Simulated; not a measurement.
**SnO2 (P4_2/mnm): V_Sn, q = −4**

Aim: the structure, spin and electronic states of V_Sn in SnO2 (P4_2/mnm) with charge −4. The model is a cell of 72 host atoms with 1 Sn taken out.

Main program and level: unnamed code; plane-wave PAW DFT, r2SCAN; relaxation and single points of a defect supercell at fixed charge in a uniform background.

## 1. Starting point

The cell holds 71 atoms: 23 Sn and 48 O. Cell: a = 9.516 Å, b = 9.516 Å, c = 9.602 Å, α = 90.0°, β = 90.0°, γ = 90.0°. It derives from SnO2 (space group P4_2/mnm). Nearest the centre at fractional (0.500, 0.500, 0.667): O70 at 2.06 Å, O18 at 2.06 Å, O45 at 2.07 Å, O28 at 2.07 Å, O51 at 2.07 Å, O34 at 2.07 Å, Sn62 at 3.20 Å, Sn56 at 3.20 Å. The cell carries charge −4.

Known beforehand: the electronic dielectric constant, (4.60, 4.60, 4.91), and the static one, (13.48, 13.48, 10.42), from a response run on this crystal (DFPT, PBEsol) at that run's own cell.

The cell's shortest repeat is 9.5 Å.

## 2. Relaxing the atoms, r2SCAN

Random displacements of about 0.05 Å break the site symmetry at the start, so that the relaxation can reach a distorted minimum if there is one. Forces are taken at one point at (¼, ¼, ¼). The cell holds 4 electrons more than the neutral one, with a uniform background that keeps it neutral on the whole.

File qm4.relax/input.yaml:

```yaml
crystal:
  lattice:
    - [9.51550307, 0.0, 0.0]
    - [0.0, 9.51550307, 0.0]
    - [0.0, 0.0, 9.60204439]
  atoms:
    - { symbol: Sn, position: [0.25, 0.25, 0.16666667] }
    - { symbol: Sn, position: [0.0, 0.0, 0.0] }
    - { symbol: O, position: [0.09702862, 0.40297138, 0.16666667] }
    - { symbol: O, position: [0.40297138, 0.09702862, 0.16666667] }
    - { symbol: O, position: [0.15297138, 0.15297138, 0.0] }
    - { symbol: O, position: [0.34702862, 0.34702862, 0.0] }
    - { symbol: Sn, position: [0.25, 0.25, 0.5] }
    - { symbol: Sn, position: [0.0, 0.0, 0.33333333] }
    - { symbol: O, position: [0.09702862, 0.40297138, 0.5] }
    - { symbol: O, position: [0.40297138, 0.09702862, 0.5] }
    - { symbol: O, position: [0.15297138, 0.15297138, 0.33333333] }
    - { symbol: O, position: [0.34702862, 0.34702862, 0.33333333] }
    - { symbol: Sn, position: [0.25, 0.25, 0.83333333] }
    - { symbol: Sn, position: [0.0, 0.0, 0.66666667] }
    - { symbol: O, position: [0.09702862, 0.40297138, 0.83333333] }
    - { symbol: O, position: [0.40297138, 0.09702862, 0.83333333] }
    - { symbol: O, position: [0.15297138, 0.15297138, 0.66666667] }
    - { symbol: O, position: [0.34702862, 0.34702862, 0.66666667] }
    - { symbol: Sn, position: [0.25, 0.75, 0.16666667] }
    - { symbol: Sn, position: [0.0, 0.5, 0.0] }
    - { symbol: O, position: [0.09702862, 0.90297138, 0.16666667] }
    - { symbol: O, position: [0.40297138, 0.59702862, 0.16666667] }
    - { symbol: O, position: [0.15297138, 0.65297138, 0.0] }
    - { symbol: O, position: [0.34702862, 0.84702862, 0.0] }
    - { symbol: Sn, position: [0.25, 0.75, 0.5] }
    - { symbol: Sn, position: [0.0, 0.5, 0.33333333] }
    - { symbol: O, position: [0.09702862, 0.90297138, 0.5] }
    - { symbol: O, position: [0.40297138, 0.59702862, 0.5] }
    - { symbol: O, position: [0.15297138, 0.65297138, 0.33333333] }
    - { symbol: O, position: [0.34702862, 0.84702862, 0.33333333] }
    - { symbol: Sn, position: [0.25, 0.75, 0.83333333] }
    - { symbol: Sn, position: [0.0, 0.5, 0.66666667] }
    - { symbol: O, position: [0.09702862, 0.90297138, 0.83333333] }
    - { symbol: O, position: [0.40297138, 0.59702862, 0.83333333] }
    - { symbol: O, position: [0.15297138, 0.65297138, 0.66666667] }
    - { symbol: O, position: [0.34702862, 0.84702862, 0.66666667] }
    - { symbol: Sn, position: [0.75, 0.25, 0.16666667] }
    - { symbol: Sn, position: [0.5, 0.0, 0.0] }
    - { symbol: O, position: [0.59702862, 0.40297138, 0.16666667] }
    - { symbol: O, position: [0.90297138, 0.09702862, 0.16666667] }
    - { symbol: O, position: [0.65297138, 0.15297138, 0.0] }
    - { symbol: O, position: [0.84702862, 0.34702862, 0.0] }
    - { symbol: Sn, position: [0.75, 0.25, 0.5] }
    - { symbol: Sn, position: [0.5, 0.0, 0.33333333] }
    - { symbol: O, position: [0.59702862, 0.40297138, 0.5] }
    - { symbol: O, position: [0.90297138, 0.09702862, 0.5] }
    - { symbol: O, position: [0.65297138, 0.15297138, 0.33333333] }
    - { symbol: O, position: [0.84702862, 0.34702862, 0.33333333] }
    - { symbol: Sn, position: [0.75, 0.25, 0.83333333] }
    - { symbol: Sn, position: [0.5, 0.0, 0.66666667] }
    - { symbol: O, position: [0.59702862, 0.40297138, 0.83333333] }
    - { symbol: O, position: [0.90297138, 0.09702862, 0.83333333] }
    - { symbol: O, position: [0.65297138, 0.15297138, 0.66666667] }
    - { symbol: O, position: [0.84702862, 0.34702862, 0.66666667] }
    - { symbol: Sn, position: [0.75, 0.75, 0.16666667] }
    - { symbol: Sn, position: [0.5, 0.5, 0.0] }
    - { symbol: O, position: [0.59702862, 0.90297138, 0.16666667] }
    - { symbol: O, position: [0.90297138, 0.59702862, 0.16666667] }
    - { symbol: O, position: [0.65297138, 0.65297138, 0.0] }
    - { symbol: O, position: [0.84702862, 0.84702862, 0.0] }
    - { symbol: Sn, position: [0.75, 0.75, 0.5] }
    - { symbol: Sn, position: [0.5, 0.5, 0.33333333] }
    - { symbol: O, position: [0.59702862, 0.90297138, 0.5] }
    - { symbol: O, position: [0.90297138, 0.59702862, 0.5] }
    - { symbol: O, position: [0.65297138, 0.65297138, 0.33333333] }
    - { symbol: O, position: [0.84702862, 0.84702862, 0.33333333] }
    - { symbol: Sn, position: [0.75, 0.75, 0.83333333] }
    - { symbol: O, position: [0.59702862, 0.90297138, 0.83333333] }
    - { symbol: O, position: [0.90297138, 0.59702862, 0.83333333] }
    - { symbol: O, position: [0.65297138, 0.65297138, 0.66666667] }
    - { symbol: O, position: [0.84702862, 0.84702862, 0.66666667] }
  host:
    repeats: [2, 2, 3]
    atoms:
      - { symbol: Sn, position: [0.5, 0.5, 0.5] }
      - { symbol: Sn, position: [0.0, 0.0, 0.0] }
      - { symbol: O, position: [0.19405723, 0.80594277, 0.5] }
      - { symbol: O, position: [0.80594277, 0.19405723, 0.5] }
      - { symbol: O, position: [0.30594277, 0.30594277, 0.0] }
      - { symbol: O, position: [0.69405723, 0.69405723, 0.0] }
total_charge: -4
basis:
  ecutwfc: 500
  xc_grid: 2
hamiltonian:
  xc: r2scan
  pseudopotentials: { kind: paw, paw: { folder: soft_1 } }
kpoints:
  mp_grid: { grid: [1, 1, 1], shift: [0.25, 0.25, 0.25] }
scf:
  occupations: { method: fixed }
  max_iter: 80
output:
  forces: true
  charged_corrections:
    epsilon: [4.6, 4.6, 4.91]
    static_epsilon: [13.48, 13.48, 10.42]
    defect_position: [0.5, 0.5, 0.666667]
relax:
  f_tol: 0.02
  max_steps: 80
  random_displacement: { amplitude: 0.05, seed: 7224 }
checkpoint:
  write: "../qm4.relax.run"
  compress: false
  write_wavefunctions: true
  write_every: 100000
```

Command:

```sh
dft run input.yaml --threads 8 --pin off --max-ram 15073MiB --backend cpu --events-out ev --progress --plain --runs-dir out
```

Numbers of over 12 decimals in the logs are rounded to 6 here.

Output:

```text
[... repeated set-up lines and file paths are left out, and long positions are rounded to six places ...]
Engine: dft, aarch64-unknown-linux-gnu
Pseudopotentials: kind: paw
Pseudopotential: Sn, paw, valence charge 14, recommended cutoff 500 eV (meta_gga), soft_1/Sn.paw
Pseudopotential: O, paw, valence charge 6, recommended cutoff 500 eV (meta_gga), soft_1/O.paw
Functional definition: r2SCAN
  parameter k0 = 0.174
  parameter k1 = 0.065
  parameter a1 = 4.9479
  exchange = r2scan_x(k0 = k0, k1 = k1, a1 = a1)
  correlation = r2scan_c
Crystal: 71 atoms, lattice volume = 869.415 Å³
Basis set: ecut = 500 eV, 22119 PW (Γ), exchange–correlation on 144×144×144 points (8 copies of the dense FFT grid, shifted against one another)
Bands: 378, of which v1, the nominal top of the filled ones, is band 307 counted from 1 (306 counted from 0)
Symmetry: 1 space group operations
k-points: 1
Non-local potential: Sn, projectors of the file, l = 0: 2, l = 1: 2, l = 2: 2, l = 3: 1
Non-local potential: O, projectors of the file, l = 0: 2, l = 1: 2, l = 2: 1
PAW form: soft (Blöchl's): semilocal exchange-correlation on the pseudo side does not see the compensation charge
PAW frozen core: Sn, regenerated for the run's functional (the file was generated under x = pbe(κ = 0.804, μ = 0.219515), c = pbe(β = 0.066725))
PAW frozen core: O, regenerated for the run's functional (the file was generated under x = pbe(κ = 0.804, μ = 0.219515), c = pbe(β = 0.066725))
PAW one-centre angular grid: Sn, 590 points (default); XC on 160 Gauss nodes
PAW one-centre angular grid: O, 302 points (default); XC on 160 Gauss nodes
Initial density: superposition of atomic densities (chi_scale 0.1, normalization cell, long waves kept (reshape's long-wave potential 0.46 eV rms))
Initial wavefunctions: pseudopotential atomic-orbital guess
Functional: x = r2scan, c = r2scan; τ floored in thin density (d = 2e-4 eV/Å³)
SCF iter   1: F=—  HF=-166137.276878 eV  |F-HF|=—  |Δ(HF+E_count)|=         —  Δρ=7.32e-2  dr2=3.92e1  dr2_τ=5.82e0  ethr=3.10e-3  ⟨swp⟩=4.0  Hψ=1214  notcnv=0  defer=68
preconditioner: auto → Resta (q_TF=auto, 2.575 Å⁻¹)  ε∞=3.3  [insulator: Δε(μ)=1.686 eV  Ē_g=20.765 eV  n_scr=250 (ndim 8)  ℏωp=31.2 eV  f_vac=0.004  ε∞_Penn≈3.3]
SCF iter   2: F=—  HF=-166136.828361 eV  |F-HF|=—  |Δ(HF+E_count)|=   4.49e-1  Δρ=3.88e-2  dr2=6.73e0  dr2_τ=6.93e-1  ethr=3.10e-3  ⟨swp⟩=2.0  Hψ=601  notcnv=0  defer=67
SCF iter   3: F=—  HF=-166138.673835 eV  |F-HF|=—  |Δ(HF+E_count)|=    1.85e0  Δρ=1.34e-2  dr2=1.43e0  dr2_τ=1.13e-1  ethr=1.10e-3  ⟨swp⟩=3.0  Hψ=720  notcnv=0  defer=68
SCF iter   4: F=—  HF=-166138.807683 eV  |F-HF|=—  |Δ(HF+E_count)|=   1.34e-1  Δρ=6.84e-3  dr2=4.35e-1  dr2_τ=4.21e-2  ethr=2.33e-4  ⟨swp⟩=3.0  Hψ=464  notcnv=0  defer=69
SCF iter   5: F=—  HF=-166138.759456 eV  |F-HF|=—  |Δ(HF+E_count)|=   4.82e-2  Δρ=1.83e-3  dr2=1.81e-2  dr2_τ=2.67e-3  ethr=7.09e-5  ⟨swp⟩=2.0  Hψ=562  notcnv=0  defer=69
SCF iter   6: F=—  HF=-166138.766089 eV  |F-HF|=—  |Δ(HF+E_count)|=   6.63e-3  Δρ=7.20e-4  dr2=3.33e-3  dr2_τ=4.35e-4  ethr=2.95e-6  ⟨swp⟩=2.0  Hψ=463  notcnv=0  defer=69
SCF iter   7: F=—  HF=-166138.767624 eV  |F-HF|=—  |Δ(HF+E_count)|=   1.54e-3  Δρ=2.82e-4  dr2=5.07e-4  dr2_τ=6.16e-5  ethr=5.42e-7  ⟨swp⟩=2.0  Hψ=463  notcnv=0  defer=69
SCF iter   8: F=—  HF=-166138.767765 eV  |F-HF|=—  |Δ(HF+E_count)|=   1.40e-4  Δρ=8.28e-5  dr2=4.50e-5  dr2_τ=4.53e-6  ethr=8.26e-8  ⟨swp⟩=2.0  Hψ=461  notcnv=0  defer=69
SCF iter   9: F=-166138.767772 eV  HF=-166138.767772 eV  |F-HF|=2.14e-7  |Δ(HF+E_count)|=   7.77e-6  Δρ=2.97e-5  dr2=6.12e-6  dr2_τ=7.93e-7  ethr=1.63e-9  ⟨swp⟩=5.0  Hψ=1307  notcnv=0
SCF 1 converged in 9 iterations: F = -166138.767772 eV  dr2 = 6.12e-6
  greatest PAW one-centre occupation: 0.996 electrons in one spin orbital (limit 2), on the Sn atom at site 0 (counted from 0), in its partial waves of l = 2
relax step   1: F+E_penalty+E_count = -166138.76777213 eV  Δ(F+E_penalty+E_count) = +0.000e0 eV  max|allowed force component| = 6.159e0 eV/Å  Δτ_max = 0.0000 Å  (9 SCF iters, dr2 threshold 1.00e-5 eV, accepted)
[... the SCF cycles and remarks between the steps are left out from here to the last step ...]
relax step   2: F+E_penalty+E_count = -166142.93160134 eV  Δ(F+E_penalty+E_count) = -4.164e0 eV  max|allowed force component| = 9.398e-1 eV/Å  Δτ_max = 0.1775 Å  (7 SCF iters, dr2 threshold 1.00e-4 eV, accepted)
relax step   3: F+E_penalty+E_count = -166143.39867265 eV  Δ(F+E_penalty+E_count) = -4.671e-1 eV  max|allowed force component| = 2.706e-1 eV/Å  Δτ_max = 0.0866 Å  (6 SCF iters, dr2 threshold 5.52e-5 eV, accepted)
relax step   4: F+E_penalty+E_count = -166143.41205423 eV  Δ(F+E_penalty+E_count) = -1.338e-2 eV  max|allowed force component| = 2.628e-2 eV/Å  Δτ_max = 0.0309 Å  (6 SCF iters, dr2 threshold 4.58e-6 eV, accepted)
SCF iter   1: F=—  HF=-166143.410542 eV  |F-HF|=—  |Δ(HF+E_count)|=         —  Δρ=4.77e-4  dr2=7.56e-4  dr2_τ=1.16e-2  ethr=1.50e-6  ⟨swp⟩=5.0  Hψ=841  notcnv=0  defer=69
SCF iter   2: F=—  HF=-166143.411714 eV  |F-HF|=—  |Δ(HF+E_count)|=   1.17e-3  Δρ=2.36e-4  dr2=1.93e-4  dr2_τ=2.12e-5  ethr=1.23e-7  ⟨swp⟩=2.0  Hψ=713  notcnv=0  defer=69
SCF iter   3: F=—  HF=-166143.411758 eV  |F-HF|=—  |Δ(HF+E_count)|=   4.43e-5  Δρ=9.98e-5  dr2=4.55e-5  dr2_τ=4.85e-6  ethr=3.15e-8  ⟨swp⟩=2.0  Hψ=529  notcnv=0  defer=67
SCF iter   4: F=—  HF=-166143.412872 eV  |F-HF|=—  |Δ(HF+E_count)|=   1.11e-3  Δρ=3.36e-5  dr2=7.58e-6  dr2_τ=9.79e-7  ethr=7.40e-9  ⟨swp⟩=2.0  Hψ=521  notcnv=0  defer=67
SCF iter   5: F=—  HF=-166143.412872 eV  |F-HF|=—  |Δ(HF+E_count)|=   1.71e-7  Δρ=9.60e-6  dr2=5.96e-7  dr2_τ=8.04e-8  ethr=1.23e-9  ⟨swp⟩=2.0  Hψ=485  notcnv=0  defer=67
SCF iter   6: F=—  HF=-166143.412872 eV  |F-HF|=—  |Δ(HF+E_count)|=   1.13e-7  Δρ=4.41e-6  dr2=1.21e-7  dr2_τ=1.66e-8  ethr=1.63e-11  ⟨swp⟩=5.0  Hψ=1397  notcnv=0
SCF iter   7: F=-166143.412872 eV  HF=-166143.412872 eV  |F-HF|=4.51e-9  |Δ(HF+E_count)|=   3.26e-8  Δρ=1.66e-6  dr2=1.53e-8  dr2_τ=1.67e-9  ethr=1.63e-11  ⟨swp⟩=4.0  Hψ=1112  notcnv=0
SCF 5 converged in 7 iterations: F = -166143.412872 eV  dr2 = 1.53e-8
relax step   5: F+E_penalty+E_count = -166143.41287208 eV  Δ(F+E_penalty+E_count) = -8.178e-4 eV  max|allowed force component| = 5.361e-3 eV/Å  Δτ_max = 0.0062 Å  (7 SCF iters, accepted)
NSCF: frozen V_eff on 1 k-points
the band table was solved once a step of the walk had ended and its energy, with any forces and stress, was formed, with the checks that follow a solve (1679 applications of the Hamiltonian). They found nothing against the state; [...]
iter 1 solved again at ethr=2.40e-12 eV; its pass at ethr=3.10e-3 eV (dr2=1.48e-8 eV) is discarded
SCF iter   1: F=—  HF=-166143.412872 eV  |F-HF|=—  |Δ(HF+E_count)|=         —  Δρ=1.66e-6  dr2=1.53e-8  dr2_τ=1.67e-9  ethr=2.40e-12  ⟨swp⟩=3.0  Hψ=1384  notcnv=0
SCF iter   2: F=-166143.412872 eV  HF=-166143.412872 eV  |F-HF|=2.85e-9  |Δ(HF+E_count)|=   5.12e-9  Δρ=8.40e-7  dr2=4.13e-9  dr2_τ=3.55e-10  ethr=2.40e-12  ⟨swp⟩=3.0  Hψ=830  notcnv=0
SCF 6 converged in 2 iterations: F = -166143.412872 eV  dr2 = 4.13e-9
NSCF: frozen V_eff on 1 k-points
the band table was solved once a step of the walk had ended and its energy, with any forces and stress, was formed, with the checks that follow a solve (1225 applications of the Hamiltonian). They found nothing against the state; [...]
SCF converged after 2 iterations
Free energy (F): -166143.412872 eV
Harris-Foulkes:  -166143.412872 eV  (|F-HF|=2.85e-9)
Internal energy: -166143.412872 eV  (E = F + TS)
E sigma→0 (E₀):  -166143.412872 eV
Fermi energy:    8.915764 eV
--- Per-component energies (eV) ---
  E_band       = -2108.701384
  E_kinetic    = 12143.830275
  E_local      = -39191.482364  (includes V_loc(G=0)·N_el)
  E_nonlocal   = 5843.792967
  E_hartree    = 17778.546008
  E_xc         = -6079.002257
  E_vxc        = -6883.880794  (∫ρ·V_xc dr)
  E_paw        = -109126.151526  (= ΣΔE_a)
  E_vpaw       = -10011.103101  (= ΣTr[D̂ρ^β])
  E_aug_tail   = 0.014805  (compensation charges beyond the density's cutoff)
  E_vtau       = 433.034611  (kinetic-family band-sum trace: ∫τ·v_τ [+ j·A + Jᵃ·Aᵃ] dr)
  E_ewald      = -47528.339994
  E_core_change = 15.379213  (= ΣΔE_core)
  E_smearing   = -0.000000  (= −TS)
  E_closure    = -0.000000  (closes the sum)
  E_deformation_potential = -68.598375  (in the stress; not in F)
  Σ components = -166143.412872   (vs F -166143.412872, Δ=0.00e0)
--- Forces (eV/Å), atoms counted from 1 ---
  atom   1  Sn    -0.00020992     0.00088385    -0.00051181
  atom   2  Sn    -0.00018486     0.00060104    -0.00432717
  [... 15 atoms left out ...]
  atom  18  O     -0.00350579    -0.00342259    -0.00018317
  [... 9 atoms left out ...]
  atom  28  O     -0.00183146     0.00287748    -0.00198917
  [... 5 atoms left out ...]
  atom  34  O      0.00047132     0.00238047     0.00283201
  atom  35  O     -0.00233551    -0.00171513     0.00007532
  [... 9 atoms left out ...]
  atom  45  O      0.00105673    -0.00345882    -0.00185163
  [... 5 atoms left out ...]
  atom  51  O      0.00162276    -0.00256785     0.00212478
  [... 1 atom left out ...]
  atom  53  O     -0.00203871    -0.00136994     0.00037618
  [... 2 atoms left out ...]
  atom  56  Sn     0.00028153    -0.00021187    -0.00219129
  [... 5 atoms left out ...]
  atom  62  Sn    -0.00016682    -0.00159025     0.00168752
  [... 7 atoms left out ...]
  atom  70  O      0.00537157     0.00222514     0.00101436
  [... 1 atom left out ...]
  max |Σ_I F_I| component: 3.65e-4 eV/Å
--- Charged-cell corrections in eV (Makov–Payne, q = -4.000 e, ε = [13.480, 13.480, 10.420]) ---
  F (periodic)     = -166143.412872  (uncorrected; the corrections below are reported, never added to it)
  E_corr1          = +2.750071  (monopole, q²α_M/2ε̄L, of the cell on which ε is isotropic)
  F Makov-Payne    = -166140.662801  (F + E_corr1; no measured alignment; for a localised charge, not one spread in a band: unchecked)
  no potential alignment in this run, which stands beside a crystal: run the host's input off dft write-host-input, and read the two finished runs by dft place-levels (neither reads a slab, a wire or a sheet, whose cell leaves a vacuum)
--- Band table (eV) ---
  k-point 0: bands = ["-13.5054", "-13.4273", "-13.3323", "-13.3178", [... 370 left out ...] "20.4014", "20.5300", "20.5739", "20.6569"]
--- Relaxed structure (5 steps of the walk, 5 accepted, 0 SCFs on fresh bases) ---
  F+E_penalty+E_count = -166143.41287208 eV   max|allowed force component| = 5.361e-3 eV/Å
  atoms:
    - { symbol: Sn, position: [0.249617, 0.249448, 0.166975] }
    - { symbol: Sn, position: [0.000250, 5.155339247336625e-5, -0.000464] }
    [... 15 atoms left out ...]
    - { symbol: O, position: [0.343064, 0.342789, 0.666977] }
    [... 9 atoms left out ...]
    - { symbol: O, position: [0.396158, 0.604228, 0.484579] }
    [... 5 atoms left out ...]
    - { symbol: O, position: [0.395812, 0.603885, 0.849251] }
    - { symbol: O, position: [0.147023, 0.657578, 0.666915] }
    [... 9 atoms left out ...]
    - { symbol: O, position: [0.604657, 0.396207, 0.484574] }
    [... 5 atoms left out ...]
    - { symbol: O, position: [0.604322, 0.395869, 0.849253] }
    [... 1 atom left out ...]
    - { symbol: O, position: [0.657704, 0.146911, 0.666914] }
    [... 2 atoms left out ...]
    - { symbol: Sn, position: [0.500206, 0.500017, -0.008414] }
    [... 5 atoms left out ...]
    - { symbol: Sn, position: [0.500287, 0.500104, 0.342246] }
    [... 7 atoms left out ...]
    - { symbol: O, position: [0.657338, 0.657415, 0.666851] }
    [... 1 atom left out ...]
```

Wall time 72 s (8 threads of Arm Neoverse V2, shared host); peak memory 2.8 GiB.

Step by step:

```tsv
step	energy less that of the first step (eV)	largest force component (eV/Å)
1	0.0000	6.1587
2	-4.1638	0.9398
3	-4.6309	0.2706
4	-4.6443	0.0263
5	-4.6451	0.0054
```

The atoms that moved most (Å, from the sites as typed, ahead of the random displacement, the mean shift of all atoms taken out):

```tsv
atom	dx	dy	dz	length
O45	0.070	-0.065	-0.151	0.178
O51	0.067	-0.068	0.150	0.178
O34	-0.070	0.065	0.150	0.178
O28	-0.067	0.068	-0.150	0.178
O48	0.085	-0.057	-0.034	0.108
O23	-0.085	0.057	0.034	0.108
O41	0.056	-0.084	0.034	0.107
O42	0.084	-0.056	0.033	0.106
```

The largest force component ends at 0.0054 eV/Å, within the tolerance of 0.02 eV/Å. The energy fell by 4.65 eV, counted from the randomly displaced start.

The atoms nearest to the centre after the run:

```tsv
atom	distance (Å)
O18	2.114
O70	2.118
O28	2.240
O45	2.241
O34	2.244
O51	2.245
Sn62	3.115
Sn56	3.120
```

(Continued in part 2 of 2.)

[Logs are printed without paths, hosts, clocks, repeated set-up lines and the standing remarks that a program may print on its own settings, such as how far it seeks lower states.]

[Hosts, paths, dates, database ids (printed as entryN), source tags and the programs' standing remarks are cut or masked in the printed files.]

[A defect's name tells the site on which it was built; relaxed atoms can leave that site.]

[For some hosts the program warned that the k-mesh of the response run may be too coarse for force constants and the static dielectric constant; such warnings are not shown here.]
